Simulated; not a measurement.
# Bands by layer and vacuum level of bilayer MgAl2S4

How far below the vacuum do the levels of bilayer MgAl2S4 lie, and where along the normal do they sit?

Main program and level: unnamed code; DFT, PBEsol, plane-wave PAW, default files, scalar-relativistic, in the first sound run; inputs show where later runs differ.

## 1. Starting point

It takes space group R-3m (No. 166, trigonal). The conventional cell has a = 3.715 Å, b = 3.715 Å, c = 38.883 Å, α = 90.00°, β = 90.00°, γ = 120.00°. Nearest to S lie 1 Al at 2.17 Å and 3 Mg at 2.55 Å. Nearest to S lie 3 Al at 2.35 Å. Nearest to Al lie 4 S at 2.17 to 2.35 Å. Mg has 6 S at 2.55 Å nearest. Farther neighbours and most contacts between anions are not listed.

## 2. The crystal that the slab is cut from

The crystal itself, as given and without relaxation, is the reference for what the surface changes.

The input, input.yaml:

```yaml
crystal:
  lattice:
    - [1.8576159299, 1.0724950572, 12.9611386136]
    - [-1.8576159299, 1.0724950572, 12.9611386136]
    - [0.0, -2.1449901144, 12.9611386136]
  atoms:
    - { symbol: S, position: [0.702187, 0.702187, 0.702187] }
    - { symbol: S, position: [0.297813, 0.297813, 0.297813] }
    - { symbol: S, position: [0.883776, 0.883776, 0.883776] }
    - { symbol: S, position: [0.116224, 0.116224, 0.116224] }
    - { symbol: Al, position: [0.758004, 0.758004, 0.758004] }
    - { symbol: Al, position: [0.241996, 0.241996, 0.241996] }
    - { symbol: Mg, position: [0.0, 0.0, 0.0] }
kpoints:
  mp_grid: { grid: [8, 8, 8] }
scf:
  occupations: { method: fermi_dirac, width: 0.02 }
  n_extra_bands: 4
hamiltonian:
  xc: pbesol
  pseudopotentials: { kind: paw }
output:
  forces: true
  stress: true
```

On the command line:

```bash
$ dft run input.yaml --threads 4 --pin off --max-ram 12288MiB --backend cpu --events-out ev --progress --plain --runs-dir out
```

Numbers of over 12 decimals in the logs are rounded to 6 here.

The program printed:

```text
basis.fft_grid_basis auto: the FFT boxes are laid along the combinations [[1, 0, -1], [0, 1, -1], [0, 0, 1]] of the cell's own vectors, 3.715, 3.715 and 13.137 Å long. The dense box has 25×25×90 points. Along the cell's own vectors, as sized, it would have 90×90×90, 12.96 times as many. Of the 12 symmetry operations that the crystal satisfies within crystal.symmetry.tolerance (time reversal apart; of a slab, those th [...]
scf.n_extra_bands = 4 over 20 filled bands (N_el = 40.0): the run solves 24 bands
Engine: dft, x86_64-unknown-linux-gnu
Pseudopotentials: kind: paw
Pseudopotential: S, paw, valence charge 6, recommended cutoff 420 eV (normal), S.paw
Pseudopotential: Al, paw, valence charge 3, recommended cutoff 420 eV (normal), Al.paw
Pseudopotential: Mg, paw, valence charge 10, recommended cutoff 420 eV (normal), Mg.paw
Functional definition: PBEsol
  exchange = pbesol_x
  correlation = pbesol_c
Crystal: 7 atoms, lattice volume = 154.934 Å³
Basis set: ecut = 420 eV, 3049 PW (Γ), FFT grids on a1−a3, a2−a3, a3, exchange–correlation on 50×50×180 points (8 copies of the dense FFT grid, shifted against one another)
Bands: 24, of which v1, the nominal top of the filled ones, is band 20 counted from 1 (19 counted from 0)
Symmetry: 12 space group operations
Space group: R-3m (ITA 166), of the structure as read, at distance tolerance 5.4e-5 Å
k-points: 65 of 512
Non-local potential: S, projectors of the file, l = 0: 2, l = 1: 2, l = 2: 2
Non-local potential: Al, projectors of the file, l = 0: 2, l = 1: 2, l = 2: 1
Non-local potential: Mg, projectors of the file, l = 0: 3, l = 1: 2, l = 2: 1
PAW form: soft (Blöchl's): semilocal exchange-correlation on the pseudo side does not see the compensation charge
PAW frozen core: S, regenerated for the run's functional, and the local potential with it (the file was generated under x = pbe(κ = 0.804, μ = 0.219515), c = pbe(β = 0.066725))
PAW frozen core: Al, regenerated for the run's functional, and the local potential with it (the file was generated under x = pbe(κ = 0.804, μ = 0.219515), c = pbe(β = 0.066725))
PAW frozen core: Mg, regenerated for the run's functional, and the local potential with it (the file was generated under x = pbe(κ = 0.804, μ = 0.219515), c = pbe(β = 0.066725))
PAW one-centre angular grid: S, 110 points (default); XC on 64 Gauss nodes
PAW one-centre angular grid: Al, 110 points (default); XC on 64 Gauss nodes
PAW one-centre angular grid: Mg, 110 points (default); XC on 64 Gauss nodes
Initial density: superposition of atomic densities (neutral atoms: chi_scale 0, normalization atom), corrected by the library's trained network
Initial wavefunctions: pseudopotential atomic-orbital guess
Functional: x = pbesol(κ = 0.804, μ = 0.123457), c = pbesol(β = 0.046)
SCF iter   1: F=—  HF=-6508.915162 eV  |F-HF|=—  |Δ(HF+E_count)|=         —  Δρ=3.49e-3  dr2=3.24e-2  ethr=1.77e-3  ⟨swp⟩=7.3  Hψ=8492  notcnv=0
preconditioner: auto → Resta (q_TF=auto, 2.177 Å⁻¹)  ε∞=4.6  [insulator: Δε(μ)=1.791 eV  Ē_g=8.869 eV  σ=0.020 eV  W_gap=1.00  n_scr=32 (ndim 8)  ℏωp=16.9 eV  f_vac=0.067  D(μ)=0.00/eV (n_scr^D=0)  ε∞_Penn≈4.6]
SCF iter   2: F=—  HF=-6508.907413 eV  |F-HF|=—  |Δ(HF+E_count)|=   7.75e-3  Δρ=1.59e-3  dr2=6.29e-3  ethr=8.11e-5  ⟨swp⟩=2.8  Hψ=3159  notcnv=0
SCF iter   3: F=—  HF=-6508.906279 eV  |F-HF|=—  |Δ(HF+E_count)|=   1.13e-3  Δρ=3.59e-4  dr2=3.11e-4  ethr=1.57e-5  ⟨swp⟩=2.0  Hψ=2620  notcnv=0
SCF iter   4: F=—  HF=-6508.906369 eV  |F-HF|=—  |Δ(HF+E_count)|=   8.96e-5  Δρ=9.77e-5  dr2=2.45e-5  ethr=7.77e-7  ⟨swp⟩=2.5  Hψ=2686  notcnv=0
SCF iter   5: F=—  HF=-6508.906263 eV  |F-HF|=—  |Δ(HF+E_count)|=   1.06e-4  Δρ=3.24e-5  dr2=2.85e-6  ethr=6.12e-8  ⟨swp⟩=2.0  Hψ=2381  notcnv=0
SCF iter   6: F=—  HF=-6508.906270 eV  |F-HF|=—  |Δ(HF+E_count)|=   7.75e-6  Δρ=1.04e-5  dr2=3.51e-7  ethr=7.13e-9  ⟨swp⟩=2.0  Hψ=2528  notcnv=0
SCF iter   7: F=-6508.906271 eV  HF=-6508.906271 eV  |F-HF|=1.06e-7  |Δ(HF+E_count)|=   6.95e-7  Δρ=3.87e-6  dr2=6.51e-8  ethr=2.50e-10  ⟨swp⟩=4.9  Hψ=5685  notcnv=0
SCF 1 converged in 7 iterations: F = -6508.906271 eV  dr2 = 6.51e-8
  greatest PAW one-centre occupation: 1.000 electrons in one spin orbital (limit 2), on the Mg atom at site 6 (counted from 0), in its partial waves of l = 0
SCF converged after 7 iterations
Free energy (F): -6508.906271 eV
Harris-Foulkes:  -6508.906271 eV  (|F-HF|=1.06e-7)
Internal energy: -6508.906271 eV  (E = F + TS)
E sigma→0 (E₀):  -6508.906271 eV
Fermi energy:    5.230331 eV
--- Per-component energies (eV) ---
  E_band       = -394.939876
  E_kinetic    = 551.422187
  E_local      = -3559.952699  (includes V_loc(G=0)·N_el)
  E_nonlocal   = 229.739834
  E_hartree    = 1442.110993
  E_xc         = -492.997052
  E_vxc        = -446.379298  (∫ρ·V_xc dr)
  E_paw        = -3527.468830  (= ΣΔE_a)
  E_vpaw       = -53.999966  (= ΣTr[D̂ρ^β])
  E_aug_tail   = 0.000001  (compensation charges beyond the density's cutoff)
  E_ewald      = -1152.105642
  E_core_change = 0.344938  (= ΣΔE_core)
  E_smearing   = -0.000000  (= −TS)
  E_closure    = -0.000000  (closes the sum)
  Σ components = -6508.906271   (vs F -6508.906271, Δ=0.00e0)
--- Forces (eV/Å), atoms counted from 1 ---
  atom   1  S      0.00000000    -0.00000000    -0.05529534
  atom   2  S      0.00000000     0.00000000     0.05529534
  atom   3  S      0.00000000    -0.00000000     0.08088594
  atom   4  S      0.00000000     0.00000000    -0.08088594
  atom   5  Al     0.00000000    -0.00000000    -0.02013060
  atom   6  Al     0.00000000     0.00000000     0.02013060
  atom   7  Mg     0.00000000    -0.00000000     0.00000000
  max |Σ_I F_I| component: 2.78e-17 eV/Å
--- Stress (GPa, compression-positive) ---
       -1.741250       0.000000       0.000000
        0.000000      -1.741250       0.000000
        0.000000       0.000000      -1.302452
  P = ⅓ Tr σ = -1.5950 GPa (-15.950 kbar)
```

Run time: 3.5 s. Hardware: 4 threads of Intel Xeon Platinum 8375C at 2.90GHz (Ice Lake), shared host; peak memory 0.6 GiB; 13 s of CPU time.

The column dr2 measures how far the density is from self-consistency, as an energy; F and HF (Harris–Foulkes) agree once it is small.

This step gave:

```yaml
free_energy: -6508.9063 eV
fermi_energy: 5.230 eV
gap_by_band_count: 1.904 eV
symmetry_operations: 12
pressure: -1.595 GPa
```

At -1.6 GPa the cell is away from the equilibrium volume of this level: left free, it would shrink.

## 3. Relaxation

System of this step: MgAl2S4. The cell holds 14 atoms: 8 S, 4 Al and 2 Mg. Its edges and angles: a = 3.715 Å, b = 3.715 Å, c = 37.000 Å, α = 90.0°, β = 90.0°, γ = 120.0°. It derives from MgAl2S4. How the cell was made: sheets cut from a layered crystal; 2 sheets. Regions: L1, 1 atom (1 S); L2, 1 atom (1 Al); L3, 1 atom (1 S); rest, 11 atoms (2 Mg, 6 S and 3 Al). Vacuum lies along c.

Levels and vacuum steps follow bond lengths, so the atoms are relaxed first. A dispersion term is on, which sets the spacing of the sheets.

The input, input.yaml:

```yaml
crystal:
  lattice:
    - [3.71523186, 0.0, 0.0]
    - [-1.85761593, 3.217485172, 0.0]
    - [0.0, 0.0, 36.999510859]
  atoms:
    - { symbol: S, position: [0.333333333, 0.666666667, 0.797294618] }
    - { symbol: Al, position: [0.0, 0.0, 0.771140796] }
    - { symbol: S, position: [0.0, 0.0, 0.71248176] }
    - { symbol: Mg, position: [0.333333333, 0.666666667, 0.675152837] }
    - { symbol: S, position: [0.666666667, 0.333333333, 0.637823914] }
    - { symbol: Al, position: [0.666666667, 0.333333333, 0.579164879] }
    - { symbol: S, position: [0.333333333, 0.666666667, 0.553011057] }
    - { symbol: S, position: [0.666666667, 0.333333333, 0.446988943] }
    - { symbol: Al, position: [0.333333333, 0.666666667, 0.420835121] }
    - { symbol: S, position: [0.333333333, 0.666666667, 0.362176086] }
    - { symbol: Mg, position: [0.666666667, 0.333333333, 0.324847163] }
    - { symbol: S, position: [0.0, 0.0, 0.28751824] }
    - { symbol: Al, position: [0.0, 0.0, 0.228859204] }
    - { symbol: S, position: [0.666666667, 0.333333333, 0.202705382] }
kpoints:
  mp_grid: { grid: [6, 6, 1] }
scf:
  occupations: { method: fermi_dirac, width: 0.02 }
  n_extra_bands: 12
hamiltonian:
  xc: pbesol
  pseudopotentials: { kind: paw }
  dispersion: d3bj
output:
  forces: true
  write_potential: true
  volumetric_format: []
relax:
  f_tol: 0.03
  max_steps: 45
  cell: { fix: [c, alpha, beta] }
```

The program printed:

```text
[...]
Crystal: 14 atoms, lattice volume = 442.281 Å³
Basis set: ecut = 420 eV, 8667 PW (Γ), exchange–correlation on 50×50×500 points (8 copies of the dense FFT grid, shifted against one another)
Bands: 52, of which v1, the nominal top of the filled ones, is band 40 counted from 1 (39 counted from 0)
Symmetry: 12 space group operations
[...]
k-points: 7 of 36
[...]
SCF iter   1: F=—  HF=-13020.853584 eV  |F-HF|=—  |Δ(HF+E_count)|=         —  Δρ=3.00e-3  dr2=6.79e-2  ethr=1.77e-3  ⟨swp⟩=11.4  Hψ=1994  notcnv=0
[...]
SCF iter   8: F=-13020.836059 eV  HF=-13020.836059 eV  |F-HF|=1.98e-9  |Δ(HF+E_count)|=   2.79e-8  Δρ=1.09e-6  dr2=1.31e-8  ethr=1.25e-10  ⟨swp⟩=9.3  Hψ=2394  notcnv=0
SCF 1 converged in 8 iterations: F = -13020.836059 eV  dr2 = 1.31e-8
[...]
relax step   1: F+E_penalty+E_count = -13020.83605873 eV  Δ(F+E_penalty+E_count) = +0.000e0 eV  max|allowed force component| = 1.544e-1 eV/Å  Δτ_max = 0.0000 Å  P = -2.162 GPa  Ω = 442.281 Å³  fix = [c, alpha, beta]  reactions: c -1.851 GPa  (8 SCF iters, dr2 threshold 1.00e-7 eV, accepted)
Crystal: 14 atoms, lattice volume = 423.907 Å³
Basis set: ecut = 420 eV, 8175 PW (Γ), exchange–correlation on 50×50×500 points (8 copies of the dense FFT grid, shifted against one another)
[...]
iter 1 solved again at ethr=5.94e-4 eV; its pass at ethr=3.10e-3 eV (dr2=4.75e-1 eV) is discarded
[...]
SCF iter   7: F=-13021.009684 eV  HF=-13021.009684 eV  |F-HF|=3.35e-10  |Δ(HF+E_count)|=   1.17e-6  Δρ=1.09e-5  dr2=1.04e-6  ethr=1.75e-9  ⟨swp⟩=9.6  Hψ=2909  notcnv=0
SCF 2 converged in 7 iterations: F = -13021.009684 eV  dr2 = 1.04e-6
relax step   2: F+E_penalty+E_count = -13021.00968366 eV  Δ(F+E_penalty+E_count) = -1.736e-1 eV  max|allowed force component| = 2.090e-1 eV/Å  Δτ_max = 0.1948 Å  P = -0.661 GPa  Ω = 423.907 Å³  energy of the carried Pulay correction = +1.086e-3 eV  fix = [c, alpha, beta]  reactions: c -1.300 GPa  (7 SCF iters, dr2 threshold 1.40e-6 eV, accepted)
Crystal: 14 atoms, lattice volume = 422.057 Å³
Basis set: ecut = 420 eV, 8139 PW (Γ), exchange–correlation on 50×50×500 points (8 copies of the dense FFT grid, shifted against one another)
[...]
SCF iter   7: F=-13021.057119 eV  HF=-13021.057119 eV  |F-HF|=1.28e-7  |Δ(HF+E_count)|=   9.76e-7  Δρ=7.54e-6  dr2=5.39e-7  ethr=1.75e-9  ⟨swp⟩=11.1  Hψ=2859  notcnv=0
SCF 3 converged in 7 iterations: F = -13021.057119 eV  dr2 = 5.39e-7
relax step   3: F+E_penalty+E_count = -13021.05711862 eV  Δ(F+E_penalty+E_count) = -4.743e-2 eV  max|allowed force component| = 7.214e-2 eV/Å  Δτ_max = 0.1942 Å  P = +0.007 GPa  Ω = 422.057 Å³  energy of the carried Pulay correction = +1.198e-3 eV  fix = [c, alpha, beta]  reactions: c -0.396 GPa  (7 SCF iters, dr2 threshold 1.40e-6 eV, accepted)
[...]
relax step   4: F+E_penalty+E_count = -13021.08124918 eV  Δ(F+E_penalty+E_count) = -2.413e-2 eV  max|allowed force component| = 4.909e-2 eV/Å  Δτ_max = 0.1953 Å  P = +0.118 GPa  Ω = 422.531 Å³  energy of the carried Pulay correction = +1.169e-3 eV  fix = [c, alpha, beta]  reactions: c -0.192 GPa  (8 SCF iters, dr2 threshold 3.25e-7 eV, accepted)
[...]
relax step   5: F+E_penalty+E_count = -13021.08419418 eV  Δ(F+E_penalty+E_count) = -2.945e-3 eV  max|allowed force component| = 3.417e-2 eV/Å  Δτ_max = 0.0244 Å  P = +0.016 GPa  Ω = 425.765 Å³  energy of the carried Pulay correction = +9.743e-4 eV  fix = [c, alpha, beta]  reactions: c +0.097 GPa  (6 SCF iters, dr2 threshold 1.87e-7 eV, accepted)
[...]
relax step   6: F+E_penalty+E_count = -13021.08465539 eV  Δ(F+E_penalty+E_count) = -4.612e-4 eV  max|allowed force component| = 5.112e-3 eV/Å  Δτ_max = 0.0139 Å  P = +0.009 GPa  Ω = 425.263 Å³  energy of the carried Pulay correction = +1.004e-3 eV  fix = [c, alpha, beta]  reactions: c +0.013 GPa  (6 SCF iters, dr2 threshold 7.30e-8 eV, accepted)
[...]
SCF iter   1: F=—  HF=-13021.083842 eV  |F-HF|=—  |Δ(HF+E_count)|=         —  Δρ=1.19e-5  dr2=9.35e-8  ethr=7.78e-7  ⟨swp⟩=4.9  Hψ=3078  notcnv=0
eigensolver tolerance schedule: the retry pair's looser diagonalisation over-reported the residual by 6658.15 of it (diagonalisation noise at an unbounded share of the residual, at the tolerance the schedule requests for it); recorded, not acted on — ethr = c·dr2/N_el stays at c = 1.0e-1
[...]
SCF iter   2: F=—  HF=-13021.083884 eV  |F-HF|=—  |Δ(HF+E_count)|=   4.16e-5  Δρ=6.26e-6  dr2=3.67e-8  ethr=1.17e-10  ⟨swp⟩=3.7  Hψ=914  notcnv=0
[...]
SCF iter   5: F=-13021.083884 eV  HF=-13021.083884 eV  |F-HF|=3.09e-11  |Δ(HF+E_count)|=  3.27e-10  Δρ=1.21e-7  dr2=1.03e-10  ethr=1.00e-12  ⟨swp⟩=9.6  Hψ=2090  notcnv=0
SCF 7 converged in 5 iterations: F = -13021.083884 eV  dr2 = 1.03e-10
relax step   7: F+E_penalty+E_count = -13021.08388422 eV  Δ(F+E_penalty+E_count) = +7.712e-4 eV  max|allowed force component| = 5.139e-3 eV/Å  Δτ_max = 0.0000 Å  P = +0.007 GPa  Ω = 425.263 Å³  fix = [c, alpha, beta]  reactions: c +0.012 GPa  stress off target by 3.82e-3 GPa on what of the cell is left free  SCF on the basis re-selected at this cell (its energy is not comparable with the rows above)  (5 SCF iters)
basis re-selected at this cell: Δ(F+E_penalty+E_count) = +7.712e-4 eV, ΔP = -0.003 GPa vs the last step (what re-selecting the basis moved, of the pressure what is left beyond the Pulay correction that the steps carried, after the strain that the cell walked since its last selection, with what the two solves' SCF thresholds leave and, on support functions, any second-order correction that the steps lacked; it is no m [...]
SCF converged after 5 iterations
Free energy (F): -13021.083884 eV
[...]
Internal energy: -13021.083884 eV  (E = F + TS)
E sigma→0 (E₀):  -13021.083884 eV
Fermi energy:    2.659164 eV
[...]
--- Forces (eV/Å), atoms counted from 1 ---
  atom   1  S      0.00000000    -0.00000000     0.00513950
  atom   2  Al    -0.00000000     0.00000000    -0.00340056
  atom   3  S     -0.00000000     0.00000000    -0.00045647
  atom   4  Mg     0.00000000     0.00000000    -0.00014590
  atom   5  S      0.00000000    -0.00000000     0.00166334
  atom   6  Al     0.00000000    -0.00000000     0.00204501
  atom   7  S     -0.00000000     0.00000000    -0.00279556
  atom   8  S      0.00000000    -0.00000000     0.00279556
  atom   9  Al    -0.00000000     0.00000000    -0.00204501
  atom  10  S     -0.00000000     0.00000000    -0.00166334
  atom  11  Mg    -0.00000000    -0.00000000     0.00014590
  atom  12  S      0.00000000    -0.00000000     0.00045647
  atom  13  Al     0.00000000    -0.00000000     0.00340056
  atom  14  S     -0.00000000     0.00000000    -0.00513950
  max |Σ_I F_I| component: 9.24e-33 eV/Å
--- Stress (GPa, compression-positive) ---
        0.003820       0.000000      -0.000000
        0.000000       0.003820      -0.000000
       -0.000000       0.000000       0.012030
  P = ⅓ Tr σ = 0.0066 GPa (0.066 kbar)
--- Band table (eV; the first three rows and the last of 7) ---
  k-point 0: bands = [... 36 lower, 1.7012, 1.7012, 1.7019, 1.7019, 3.9335, 4.0581, 4.2110, 4.2259, ... 8 higher]
  k-point 1: bands = [... 36 lower, 0.9644, 0.9678, 1.5827, 1.5859, 4.7915, 4.8661, 4.9543, 5.0346, ... 8 higher]
  k-point 2: bands = [... 36 lower, 0.5127, 0.5195, 1.2963, 1.3035, 3.9899, 4.1585, 4.1645, 4.2191, ... 8 higher]
  k-point 6: bands = [... 36 lower, -0.2831, -0.2793, 0.0248, 0.0248, 4.7788, 5.1114, 5.1114, 5.3403, ... 8 higher]
--- Relaxed structure (6 steps of the walk, 6 accepted, 1 SCFs on fresh bases) ---
  F+E_penalty+E_count = -13021.08388422 eV   max|allowed force component| = 5.139e-3 eV/Å   (the final SCF, on the basis selected at the relaxed cell)
  cell:  # Å, volume = 425.2626 Å³
    - [3.643051, 0, 0]
    - [-1.821526, 3.154975, 0]
    - [0, 0, 36.999510859]
  atoms:
    - { symbol: S, position: [0.333333, 0.666667, 0.782660] }
    - { symbol: Al, position: [-2.241610114490657e-17, -6.404600327116163e-18, 0.756091] }
    - { symbol: S, position: [-2.1703660047254075e-17, -6.2010457277868756e-18, 0.697911] }
    - { symbol: Mg, position: [0.333333, 0.666667, 0.661113] }
    - { symbol: S, position: [0.666667, 0.333333, 0.624344] }
    - { symbol: Al, position: [0.666667, 0.333333, 0.566196] }
    - { symbol: S, position: [0.333333, 0.666667, 0.539892] }
    - { symbol: S, position: [0.666667, 0.333333, 0.460108] }
    - { symbol: Al, position: [0.333333, 0.666667, 0.433804] }
    - { symbol: S, position: [0.333333, 0.666667, 0.375656] }
    - { symbol: Mg, position: [0.666667, 0.333333, 0.338887] }
    - { symbol: S, position: [2.1703660047254075e-17, 6.201045727786876e-18, 0.302089] }
    - { symbol: Al, position: [2.2416101144906568e-17, 6.4046003271161594e-18, 0.243909] }
    - { symbol: S, position: [0.666667, 0.333333, 0.217340] }
```

Elapsed: 26 s, on 4 threads; peak memory 1 GiB; 96 s of CPU time.

Relaxation path:

```
step  energy less that of the first step (eV)  largest force component (eV/Å)  pressure (GPa)  volume (Å³)
   1                                   0.0000                          0.1544           -2.16       442.28
   2                                  -0.1736                          0.2090           -0.66       423.91
   3                                  -0.2211                          0.0721            0.01       422.06
   4                                  -0.2452                          0.0491            0.12       422.53
   5                                  -0.2481                          0.0342            0.02       425.76
   6                                  -0.2486                          0.0051            0.01       425.26
  7*                                  -0.2478                          0.0051            0.01       425.26
```

Relaxation steps marked * repeat the geometry before them on a plane-wave basis chosen anew for their cell, so energy and pressure can jump there.

The run keeps the 12 symmetry operations that it works with, so distortions that break them were not tested.

```
cell as run  before  after  change
      a (Å)   3.715  3.643  -1.9 %
      b (Å)   3.715  3.643  -1.9 %
```

The atoms that moved most (Å, along periodic axes as changes of fractional coordinates times the final cell, across vacuum about the mean position):

```
atom     dx     dy      dz  length
 Al2  0.000  0.000  -0.557   0.557
Al13  0.000  0.000   0.557   0.557
  S1  0.000  0.000  -0.541   0.541
 S14  0.000  0.000   0.541   0.541
 S12  0.000  0.000   0.539   0.539
  S3  0.000  0.000  -0.539   0.539
Mg11  0.000  0.000   0.519   0.519
 Mg4  0.000  0.000  -0.519   0.519
```

Numbers from this step:

```yaml
free_energy: -13021.0839 eV
fermi_energy: 2.659 eV
pressure: 0.006557 GPa
gap_on_the_k_mesh: 1.909 eV
ionisation_potential_upper_face: 5.304 eV
upper_vacuum_level_less_the_lowest_empty_level_kohn_sham_affinity: 3.395 eV
ionisation_potential_lower_face: 5.304 eV
```

Moves this large partly reflect the lattice, which isn't this functional's own: the parent crystal stands at -1.6 GPa.

(Continued in part 2 of 4.)

[Logs are printed without paths, hosts, clocks, repeated set-up lines and the standing remarks that a program may print on its own settings, such as how far it seeks lower states.]

[Hosts, paths, dates, database ids (printed as entryN), source tags and the programs' standing remarks are cut or masked in the printed files.]

[Maps of the electrostatic potential energy from the program leave out the sawtooth potential of an applied field or a dipole correction, so their vacuum need not be flat; work functions include it.]
